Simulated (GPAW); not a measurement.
Planning a run of GPAW 26.7.0 on Ca3BiN (Pm-3m). The input:

```python
import json
import numpy as np
from gpaw.mpi import world
from gpaw.response.g0w0 import G0W0

gw = G0W0('full.gpw',
    filename='gw',
    kpts=[0],
    bands=(23, 27),
    ecut=78,
    nbands=182,
    integrate_gamma='WS',
    ppa=True)
gw.calculate()
res = {mode: {k: v for k, v in r.items() if k != 'sigma_eskwn'}
       for mode, r in gw.all_results.items()}

if world.rank == 0:
    with open('result.json', 'w') as f:
        json.dump(res, f, default=lambda x: x.tolist())
```

```sh
mpirun -n 4 gpaw python run.py
```

The stored states that it reads are on a 2×2×2 mesh. It takes space group Pm-3m (No. 221, cubic). Conventional cell: a = 4.888 Å, b = 4.888 Å, c = 4.888 Å, α = 90.00°, β = 90.00°, γ = 90.00°. Nearest to Ca lie 2 N at 2.44 Å. Nearest to Bi lie 12 Ca at 3.46 Å. N has 6 Ca at 2.44 Å nearest. Farther neighbours and most contacts between anions are not listed.

Q: How long will it take on 4 MPI ranks of Intel Xeon Platinum 8175M at 2.50GHz (Skylake/Cascade Lake), shared host, and how much memory?

It took 23 s; on shared hardware allow 12 s to 47 s. Peak host memory was 1.8 GiB.

The screening grows as filled bands × empty bands × pairs of k points, times the square of the screening basis for the matrix.

[Paths, hosts, dates, memory and timing lines, banners, echoed tables and standing remarks are left out of the program output.]

[Logs are printed without paths, hosts, clocks, repeated set-up lines and the standing remarks that a program may print on its own settings, such as how far it seeks lower states.]

[Runs of the session that timed out or met a known fault of the program may be left out.]

[Hosts, paths, dates, database ids (printed as entryN), source tags and the programs' standing remarks are cut or masked in the printed files.]
